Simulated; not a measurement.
# A test for a periodic distortion in a T-HfTe2 monolayer in a cell of 2 units, part 2 of 3

Does a charge-density wave form in a T-HfTe2 monolayer in a cell of 2 units, and how would photoemission show it? Spin–orbit coupling is left out of the bands unless a step names it.

DFT, PBEsol, plane-wave PAW, default files, scalar-relativistic.

So far, work function, upper face (eV): step 2 (the plain sheet) 4.79.

## Step 3: Relaxing the atoms

System of this step: HfTe2. The cell holds 6 atoms: 4 Te and 2 Hf. Cell: a = 6.915 Å, b = 3.992 Å, c = 18.478 Å, α = 90.0°, β = 90.0°, γ = 90.0°. It derives from HfTe2. How the cell was made: rattled sheet; phase: T; cells: 2; start displacement (Å): 0.12. Regions: L1, 2 atoms (2 Te); L2, 2 atoms (2 Hf); L3, 2 atoms (2 Te). Vacuum lies along c.

Random displacements break the small cell's symmetry, so a distortion can grow if it lowers the energy.

input.yaml

```yaml
crystal:
  lattice:
    - [5.988600228, 3.457519954, 0.0]
    - [-1.996200076, 3.457519954, 0.0]
    - [0.0, 0.0, 18.4782157384]
  atoms:
    - { symbol: Te, position: [0.67058805, 0.01660211, 0.5992389] }
    - { symbol: Te, position: [0.18489056, 0.51774246, 0.58444416] }
    - { symbol: Hf, position: [0.0133091, 0.01700114, 0.50109843] }
    - { symbol: Hf, position: [0.50573744, 0.49788124, 0.49593196] }
    - { symbol: Te, position: [0.85102191, 0.50847672, 0.41269759] }
    - { symbol: Te, position: [0.32783247, 1.01318582, 0.40368542] }
kpoints:
  mp_grid: { grid: [6, 10, 1] }
scf:
  occupations: { method: fermi_dirac, width: 0.02 }
  n_extra_bands: 8
hamiltonian:
  xc: pbesol
  pseudopotentials: { kind: paw }
output:
  forces: true
  write_potential: true
  volumetric_format: []
relax:
  f_tol: 0.015
  max_steps: 90
```

Started as:

```sh
$ dft run input.yaml --threads 4 --pin off --max-ram 12288MiB --backend cpu --events-out ev --progress --plain --runs-dir out
```

Numbers of over 12 decimals in the logs are rounded to 6 here.

The program printed:

```text
[...]
Crystal: 6 atoms, lattice volume = 510.139 Å³
Basis set: ecut = 420 eV, 10011 PW (Γ), exchange–correlation on 96×54×250 points (8 copies of the dense FFT grid, shifted against one another)
Bands: 66, of which v1, the nominal top of the filled ones, is band 58 counted from 1 (57 counted from 0)
Symmetry: 1 space group operations
[...]
k-points: 32 of 60 (time reversal used)
[...]
SCF iter   1: F=—  HF=-58806.384833 eV  |F-HF|=—  |Δ(HF+E_count)|=         —  Δρ=1.61e-3  dr2=1.71e-2  ethr=1.77e-3  ⟨swp⟩=8.0  Hψ=8391  notcnv=0
[...]
SCF iter   6: F=-58806.381388 eV  HF=-58806.381386 eV  |F-HF|=1.94e-6  |Δ(HF+E_count)|=   2.95e-6  Δρ=1.96e-5  dr2=2.04e-6  ethr=4.85e-9  ⟨swp⟩=10.7  Hψ=18123  notcnv=0
SCF 1 converged in 6 iterations: F = -58806.381388 eV  dr2 = 2.04e-6
[...]
relax step   1: F+E_penalty+E_count = -58806.38138800 eV  Δ(F+E_penalty+E_count) = +0.000e0 eV  max|allowed force component| = 1.385e0 eV/Å  Δτ_max = 0.0000 Å  (6 SCF iters, dr2 threshold 5.63e-6 eV, accepted)
[...]
iter 1 solved again at ethr=1.77e-4 eV; its pass at ethr=3.10e-3 eV (dr2=2.06e-1 eV) is discarded
[...]
SCF iter   6: F=-58806.641783 eV  HF=-58806.641780 eV  |F-HF|=2.43e-6  |Δ(HF+E_count)|=   4.22e-7  Δρ=2.47e-5  dr2=2.50e-6  ethr=3.68e-8  ⟨swp⟩=11.8  Hψ=20766  notcnv=0
SCF 2 converged in 6 iterations: F = -58806.641783 eV  dr2 = 2.50e-6
[...]
relax step   2: F+E_penalty+E_count = -58806.64178275 eV  Δ(F+E_penalty+E_count) = -2.604e-1 eV  max|allowed force component| = 3.344e-1 eV/Å  Δτ_max = 0.1961 Å  (6 SCF iters, dr2 threshold 1.00e-4 eV, accepted)
SCF iter   1: F=—  HF=-58806.670516 eV  |F-HF|=—  |Δ(HF+E_count)|=         —  Δρ=2.20e-3  dr2=2.79e-2  ethr=2.40e-4  ⟨swp⟩=4.6  Hψ=3972  notcnv=0  defer=66
[...]
SCF iter   5: F=-58806.665059 eV  HF=-58806.665061 eV  |F-HF|=2.46e-6  |Δ(HF+E_count)|=   8.59e-6  Δρ=2.62e-5  dr2=5.71e-6  ethr=6.03e-9  ⟨swp⟩=10.1  Hψ=19989  notcnv=0
SCF 3 converged in 5 iterations: F = -58806.665059 eV  dr2 = 5.71e-6
[...]
relax step   3: F+E_penalty+E_count = -58806.66505869 eV  Δ(F+E_penalty+E_count) = -2.328e-2 eV  max|allowed force component| = 5.311e-2 eV/Å  Δτ_max = 0.0667 Å  (5 SCF iters, dr2 threshold 6.99e-6 eV, accepted)
SCF iter   1: F=—  HF=-58806.666512 eV  |F-HF|=—  |Δ(HF+E_count)|=         —  Δρ=4.62e-4  dr2=1.17e-3  ethr=1.61e-5  ⟨swp⟩=3.1  Hψ=3631  notcnv=0  defer=66
[...]
SCF iter   6: F=-58806.666253 eV  HF=-58806.666253 eV  |F-HF|=4.49e-8  |Δ(HF+E_count)|=   1.11e-7  Δρ=1.67e-6  dr2=1.04e-8  ethr=8.62e-11  ⟨swp⟩=10.5  Hψ=16100  notcnv=0
SCF 4 converged in 6 iterations: F = -58806.666253 eV  dr2 = 1.04e-8
relax step   4: F+E_penalty+E_count = -58806.66625326 eV  Δ(F+E_penalty+E_count) = -1.195e-3 eV  max|allowed force component| = 1.305e-2 eV/Å  Δτ_max = 0.0166 Å  (6 SCF iters, accepted)
NSCF: frozen V_eff on 32 k-points
the band table was solved once a step of the walk had ended and its energy, with any forces and stress, was formed, with the checks that follow a solve (10204 applications of the Hamiltonian). They found nothing against the state; the energy, forces and stress were not computed again (output.eigenvalues in the input reference)
WARN: The input density's exchange-correlation potential varies sharply where the density is thin. Do not read a vacuum level from v_tot or v_xc, or from such a field of the output density. On a cell that repeats whose density bears no net charge and no dipole along the vacuum's axis use v_es (v_loc + v_h of the components); under efield.dipole_correction with no amplitude use v_es + v_field, which holds any external [...]
SCF converged after 6 iterations
Free energy (F): -58806.666253 eV
[...]
Internal energy: -58806.664253 eV  (E = F + TS)
E sigma→0 (E₀):  -58806.665253 eV
Entropy (-TS):   -0.002001 eV (-0.333 meV/atom)
Fermi energy:    0.859683 eV
[...]
--- Forces (eV/Å), atoms counted from 1 ---
  atom   1  Te    -0.00437228    -0.00414931     0.00001400
  atom   2  Te     0.00163627    -0.00391239    -0.00097895
  atom   3  Hf    -0.00331976    -0.00623430    -0.00838055
  atom   4  Hf     0.00288305     0.00895920     0.01304906
  atom   5  Te     0.00537370     0.00256386    -0.00090975
  atom   6  Te    -0.00220306     0.00278126    -0.00278470
  max |Σ_I F_I| component: 9.11e-6 eV/Å
--- Band table (eV; the first three rows and the last of 32) ---
  k-point 0: bands = [... 54 lower, -0.4703, -0.3139, 0.8511, 1.1035, 1.1109, 1.6695, 1.6707, 1.8736, ... 4 higher]
  k-point 1: bands = [... 54 lower, -0.9361, -0.2575, 0.2979, 0.6651, 1.3393, 1.7500, 1.9910, 2.2790, ... 4 higher]
  k-point 2: bands = [... 54 lower, -1.1132, -0.7915, -0.1513, 0.0845, 1.7354, 1.9049, 2.2778, 2.7557, ... 4 higher]
  k-point 31: bands = [... 54 lower, -0.9666, -0.9652, -0.3139, -0.3136, 0.8565, 0.8570, 3.1183, 3.1192, ... 4 higher]
--- Relaxed structure (4 steps of the walk, 4 accepted, 0 SCFs on fresh bases) ---
  F+E_penalty+E_count = -58806.66625326 eV   max|allowed force component| = 1.305e-2 eV/Å
  atoms:
    - { symbol: Te, position: [0.675604, 0.012427, 0.592908] }
    - { symbol: Te, position: [0.175864, 0.511509, 0.593019] }
    - { symbol: Hf, position: [0.00894897, 0.014453, 0.499662] }
    - { symbol: Hf, position: [0.508815, 0.509052, 0.499355] }
    - { symbol: Te, position: [0.842196, 0.511300, 0.406121] }
    - { symbol: Te, position: [0.341951, 1.012148, 0.406031] }
```

Elapsed: 99 s, on 4 threads of Arm Neoverse V1, shared host; peak memory 1.4 GiB.

The steps of the relaxation:

```
step  energy less that of the first step (eV)  largest force component (eV/Å)
   1                                   0.0000                          1.3854
   2                                  -0.2604                          0.3344
   3                                  -0.2837                          0.0531
   4                                  -0.2849                          0.0130
```

The atoms that moved most (Å):

```
atom      dx      dy      dz  length
 Te2  -0.042  -0.053   0.158   0.172
 Te5  -0.058  -0.021  -0.122   0.136
 Te1   0.038   0.003  -0.117   0.123
 Te6   0.087   0.045   0.043   0.107
 Hf4  -0.004   0.049   0.063   0.080
 Hf3  -0.021  -0.024  -0.027   0.041
```

Final coordinates:

```xyz
6
Lattice="5.9886 3.4575 0.0000 -1.9962 3.4575 0.0000 0.0000 0.0000 18.4782" Properties=species:S:1:pos:R:3
Te    4.0211    2.3789   10.9559
Te    0.0321    2.3766   10.9579
Hf    0.0247    0.0809    9.2329
Hf    2.0309    3.5193    9.2272
Te    4.0229    4.6797    7.5044
Te    0.0274    4.6818    7.5027
```

This step gave:

```
free energy               : -58806.6663 eV
energy at zero smearing   : -58806.6653 eV
smearing term TS          : 0.002001 eV
Fermi energy              : 0.8597 eV
symmetry operations       : 1
work function, upper face : 4.809 eV
work function, lower face : 4.809 eV
```

The relaxation ends 47 meV an atom lower, with a largest force component of 0.013 eV/Å.

## Step 4: Unfolding onto the small cell

The supercell folds the bands of 2 small cells together. Projecting each state on the small cell's wave vectors undoes that and gives the initial-state part of what angle-resolved photoemission maps, without matrix elements.

input.yaml

```yaml
crystal:
  lattice:
    - [5.988600228, 3.457519954, 0.0]
    - [-1.996200076, 3.457519954, 0.0]
    - [0.0, 0.0, 18.4782157384]
  atoms:
    - { symbol: Te, position: [0.6756037603, 0.0124268015, 0.5929076912] }
    - { symbol: Te, position: [0.1758644721, 0.5115091663, 0.5930185378] }
    - { symbol: Hf, position: [0.0089489712, 0.0144528996, 0.4996621762] }
    - { symbol: Hf, position: [0.5088153461, 0.5090522395, 0.4993554198] }
    - { symbol: Te, position: [0.8421957593, 0.5113003137, 0.4061213856] }
    - { symbol: Te, position: [0.341951221, 1.0121480693, 0.4060312494] }
kpoints:
  mp_grid: { grid: [8, 12, 1] }
scf:
  occupations: { method: fermi_dirac, width: 0.02 }
  n_extra_bands: 12
hamiltonian:
  xc: pbesol
  pseudopotentials: { kind: paw }
output:
  forces: true
  write_potential: true
  volumetric_format: []
  efg: { contact_densities: true }
  dos:
    projected: true
    de: 0.05
    e_range: [-30, 12]
    method: { smearing: { sigma: 0.15, scheme: gaussian } }
  eigenstates:
    kpoints:
      - [0.0, 0.33333333, 0.0]
      - [-0.05, 0.31666667, 0.0]
      - [-0.1, 0.3, 0.0]
      - [-0.15, 0.28333333, 0.0]
      - [-0.2, 0.26666667, 0.0]
      - [-0.25, 0.25, 0.0]
      # [... 39 more points ...]
      - [0.0, 0.26666667, 0.0]
      - [0.0, 0.3, 0.0]
    e_range: [-4.0, 2.5]
    unfold: { supercell_matrix: [[2, 1, 0], [0, 1, 0], [0, 0, 1]] }
```

The program printed:

```text
[...]
Te, Hf: output.efg is read without spin–orbit coupling, which moves field gradients at and beside such atoms by some per cent and up to a factor of two; PAW files take it under magnetization.noncollinear and magnetization.spin_orbit
[...]
Crystal: 6 atoms, lattice volume = 510.139 Å³
Basis set: ecut = 420 eV, 10011 PW (Γ), exchange–correlation on 96×54×250 points (8 copies of the dense FFT grid, shifted against one another)
Bands: 70, of which v1, the nominal top of the filled ones, is band 58 counted from 1 (57 counted from 0)
Symmetry: 1 space group operations
[...]
k-points: 50 of 96 (time reversal used)
[...]
SCF iter   1: F=—  HF=-58806.665368 eV  |F-HF|=—  |Δ(HF+E_count)|=         —  Δρ=1.51e-3  dr2=1.27e-2  ethr=1.77e-3  ⟨swp⟩=8.0  Hψ=13957  notcnv=0  defer=2
[...]
SCF iter   7: F=-58806.662693 eV  HF=-58806.662693 eV  |F-HF|=3.34e-8  |Δ(HF+E_count)|=   3.93e-7  Δρ=1.19e-6  dr2=5.36e-9  ethr=8.62e-11  ⟨swp⟩=18.5  Hψ=26818  notcnv=0
SCF 1 converged in 7 iterations: F = -58806.662693 eV  dr2 = 5.36e-9
[...]
SCF converged after 7 iterations
Free energy (F): -58806.662693 eV
[...]
Internal energy: -58806.660670 eV  (E = F + TS)
E sigma→0 (E₀):  -58806.661682 eV
Entropy (-TS):   -0.002024 eV (-0.337 meV/atom)
Fermi energy:    0.862653 eV
[...]
--- Forces (eV/Å), atoms counted from 1 ---
  atom   1  Te    -0.00754363     0.00508780    -0.00225258
  atom   2  Te     0.00795118    -0.01123610    -0.00322121
  atom   3  Hf    -0.01077189     0.00660942    -0.00830516
  atom   4  Hf     0.01037970    -0.00407720     0.01298832
  atom   5  Te     0.00856515    -0.00655510     0.00138657
  atom   6  Te    -0.00858040     0.01017099    -0.00059696
  max |Σ_I F_I| component: 1.01e-6 eV/Å
--- PAW observables at the nuclei: V_zz in 10²¹ V/m², potentials from the cell's mean, atoms counted from 1 ---
  atom   1  Te V_zz =    -7.389401   η = 0.1778   by run symmetry: allowed
            electrostatic potential = -8638.694330 V   contact ρ = 1466646.938856 e/Å³
  atom   2  Te V_zz =    -7.308380   η = 0.1475   by run symmetry: allowed
            electrostatic potential = -8638.692225 V   contact ρ = 1466646.944378 e/Å³
  atom   3  Hf V_zz =   -10.856677   η = 0.0232   by run symmetry: allowed
            electrostatic potential = -14163.731910 V   contact ρ = 7519049.138549 e/Å³
  atom   4  Hf V_zz =   -10.859444   η = 0.0224   by run symmetry: allowed
            electrostatic potential = -14163.732195 V   contact ρ = 7519049.149019 e/Å³
  atom   5  Te V_zz =    -7.378049   η = 0.1704   by run symmetry: allowed
            electrostatic potential = -8638.693995 V   contact ρ = 1466646.924212 e/Å³
  atom   6  Te V_zz =    -7.311386   η = 0.1506   by run symmetry: allowed
            electrostatic potential = -8638.691788 V   contact ρ = 1466646.917487 e/Å³
--- Band table (eV; the first three rows and the last of 50) ---
  k-point 0: bands = [... 54 lower, -0.4696, -0.3133, 0.8508, 1.1054, 1.1115, 1.6684, 1.6692, 1.8725, ... 8 higher]
  k-point 1: bands = [... 54 lower, -0.7916, -0.3056, 0.4794, 0.7699, 1.2319, 1.7489, 1.9221, 2.1878, ... 8 higher]
  k-point 2: bands = [... 54 lower, -1.0526, -0.4446, -0.1171, 0.2401, 1.7331, 1.7420, 2.2133, 2.6067, ... 8 higher]
  k-point 49: bands = [... 54 lower, -0.9660, -0.9646, -0.3126, -0.3124, 0.8556, 0.8561, 3.1167, 3.1175, ... 8 higher]
```

The job ended after 1.9 min (4 threads; peak memory 2.1 GiB; 7.3 min of CPU time).

This step gave:

```yaml
free_energy: -58806.6627 eV
energy_at_zero_smearing: -58806.6617 eV
smearing_term_ts: 0.002024 eV
fermi_energy: 0.8627 eV
dos_at_the_fermi_level: 1.426 states/eV/cell
work_function_upper_face: 4.806 eV
work_function_lower_face: 4.806 eV
```

A(k,E), total over k along the path and E. Zero: Fermi level.

Ten even steps from '0' (0.04 eV⁻¹) to '9' (6.02 eV⁻¹), each cell a mean:
```
000024322247672000000000001300
000000234446974310000000003000
000000000001211241000000021000
000000000001410013310000120000
000000000004750000243222300000
000000000014143000001233100000
000000000032023200000000000000
000000000240003320000000000000
000000014320001143000000000000
000000344540003557621110000000
000003213333234311564444100000
000032131202320200033111300000
000320222100000020003311220000
013202312000000020001244474210
653114343222322354432111134566
664344324347874323223455434566
556743130132123102100144576555
111461220220001301212432224111
001324302200000230343100001300
003101123000000023110000000210
132001330000000002421000000131
753344310000000000134443444467
```
Columns: k along the path (Å⁻¹) from 0 to 2.48; rows upwards: E (eV) from -3.7 to 1.12.

Peaks of A(k,E) at the labelled points: for each region the eleven nearest the zero at most, each over 6 % of that point's highest, and the highest may be left out; weight and spread sum the levels within three half widths or 0.3 eV, so near peaks share levels. Peaks of the spectral function:

```
point  weight on  E (eV)  A (1/eV)  weight near the peak  rms spread of levels (eV)
    K      total    -2.5     4.468                 1.002                      0.013
    K      total   -2.18     8.205                     2                      0.001
    Γ      total   -2.24     7.959                 1.999                      0.002
    Γ      total   -1.34     4.041                 1.001                      0.005
    Γ      total    0.24     8.051                     2                      0.026
    Γ      total     0.8     8.579                 2.997                      0.096
    Γ      total       1     5.171                 2.997                      0.096
    M      total   -3.68     3.999                     1                          0
    M      total   -2.58     4.365                 1.999                       0.14
    M      total    -2.3      4.43                 2.001                       0.14
    M      total   -1.84     4.154                 0.999                          0
    M      total   -1.18     4.085                 0.999                      0.003
    M      total   -0.02     3.913                     1                      0.036
```

The DOS has structure finer than the step of the table below, so its rows give means over 0.5 eV, whole bins alone (the curve runs from -14.9 to 3.98 eV). Peaks (eV: height): total -12.93: 100, -10.62: 13.0, 2.27: 12.1; Hf 4f -12.93: 100; Te 5p -3.62: 7.45, -2.23: 7.23, -1.12: 4.97, 1.68: 1.48; Hf 5d -2.23: 4.18, 0.88: 3.56, 2.27: 9.90, 3.27: 3.42; Te 5s -10.62: 11.0.

* holds the states left over by the projection beside any projected weight of its own. DOS against E, zero at the Fermi level; means over each step; 7 of 8 lines; values in states/eV/cell:

```
E (eV)   total    Hf 4f    Te 5p    Hf 5d    Te 5s    Hf 6s   Hf 6p*
 -14.0       0        0        0        0        0        0        0
 -13.5   0.165    0.165   4.5e-5   1.3e-5   2.2e-4   9.0e-6   1.6e-6
 -13.0    50.4     50.3   0.0153  0.00394   0.0685  0.00311   4.9e-4
 -12.5    5.42     5.41  0.00180   4.2e-4  0.00994  0.00179   5.3e-5
 -12.0   0.799  0.00240   0.0172   8.2e-4    0.523    0.254  0.00148
 -11.5    1.76  0.00994   0.0575   0.0164     1.24    0.420  0.00709
 -11.0    5.84   0.0318    0.115    0.489     4.83    0.338   0.0311
 -10.5    7.56   0.0388   0.0823    0.822     6.49   0.0836   0.0423
 -10.0  0.0471   3.0e-4   5.0e-4  0.00364   0.0422   1.3e-4   3.5e-4
  -9.5       0        0        0        0        0        0        0
  -9.0       0        0        0        0        0        0        0
  -8.5       0        0        0        0        0        0        0
  -8.0       0        0        0        0        0        0        0
  -7.5       0        0        0        0        0        0        0
  -7.0       0        0        0        0        0        0        0
  -6.5       0        0        0        0        0        0        0
  -6.0       0        0        0        0        0        0        0
  -5.5  0.0150        0  0.00879  0.00294   1.9e-4  0.00296   1.2e-4
  -5.0    1.37   1.1e-4    0.810    0.256   0.0286    0.267   0.0122
  -4.5    3.33   6.1e-4     1.99    0.541    0.170    0.591   0.0302
  -4.0    4.36   7.8e-4     2.85    0.661    0.342    0.439   0.0618
  -3.5    5.94   5.5e-4     4.55     1.09   0.0636   0.0918    0.139
  -3.0    4.46  0.00119     3.01     1.29   0.0427   0.0476   0.0774
  -2.5    9.61  0.00172     6.32     2.90    0.182   0.0688    0.135
  -2.0    7.70  0.00232     5.33     2.02    0.161   0.0568    0.126
  -1.5    5.35  0.00296     4.38    0.699    0.114   0.0427    0.110
  -1.0    4.46  0.00311     3.87    0.458   0.0348   0.0110   0.0858
  -0.5    1.01   7.7e-4    0.735    0.244  0.00876  0.00598   0.0175
   0.0    1.42   3.6e-4    0.450    0.878   0.0258   0.0330   0.0355
   0.5    3.08   3.8e-4    0.598     2.29   0.0405   0.0586   0.0950
   1.0    3.67   5.3e-4    0.677     2.81   0.0215   0.0524    0.111
   1.5    3.84   9.7e-4     1.12     2.55  0.00449   0.0339    0.128
   2.0    7.89  0.00105     1.36     6.04   0.0136    0.283    0.195
   2.5    4.47   3.0e-4    0.426     3.61  0.00824    0.347   0.0795
   3.0    2.12   1.2e-4    0.619     1.10   0.0780   0.0154    0.301
   3.5    6.12   2.5e-4     1.84     2.64    0.193    0.305     1.15
```

Sums over each group's atoms; a table of it gives point samples, which can step over narrow peaks. Table of DOS of the group by E, zero at the Fermi level; 7 of 9 lines; values in states/eV:

```
E (eV)  layer 2: Hf 4f  layer 3: Te 5p  layer 1: Te 5p  layer 2: Hf 5d  layer 1: Te 5s  layer 3: Te 5s  layer 2: Hf 6s
   -14               0               0               0               0               0               0               0
   -13            56.7         0.00856         0.00855         0.00444          0.0386          0.0387         0.00349
   -12         0.00208         0.00802         0.00802          6.1e-4           0.256           0.256           0.255
   -11          0.0301          0.0564          0.0563           0.408            2.21            2.21           0.341
   -10               0          1.3e-5          1.3e-5          1.6e-4         0.00108         0.00106          4.4e-6
    -9               0               0               0               0               0               0               0
    -8               0               0               0               0               0               0               0
    -7               0               0               0               0               0               0               0
    -6               0               0               0               0               0               0               0
    -5          1.0e-4           0.416           0.415           0.266          0.0138          0.0138           0.275
    -4          8.1e-4            1.29            1.29           0.616           0.188           0.188           0.464
    -3         0.00119            1.44            1.44            1.24          0.0177          0.0177          0.0442
    -2         0.00229            2.54            2.55            1.92          0.0793          0.0793          0.0568
    -1         0.00329            2.05            2.05           0.445          0.0156          0.0155         0.00874
     0          3.4e-4           0.215           0.216           0.861          0.0130          0.0130          0.0330
     1          5.3e-4           0.344           0.344            2.87          0.0108          0.0108          0.0482
     2         0.00106           0.686           0.687            5.84         0.00654         0.00652           0.237
     3          9.7e-5           0.257           0.256           0.918          0.0304          0.0305          0.0119
```

[end of part 2 of 3]

[Logs are printed without paths, hosts, clocks, repeated set-up lines and the standing remarks that a program may print on its own settings, such as how far it seeks lower states.]

[Hosts, paths, dates, database ids (printed as entryN), source tags and the programs' standing remarks are cut or masked in the printed files.]

[Maps of the electrostatic potential energy from the program leave out the sawtooth potential of an applied field or a dipole correction, so their vacuum need not be flat; work functions include it.]
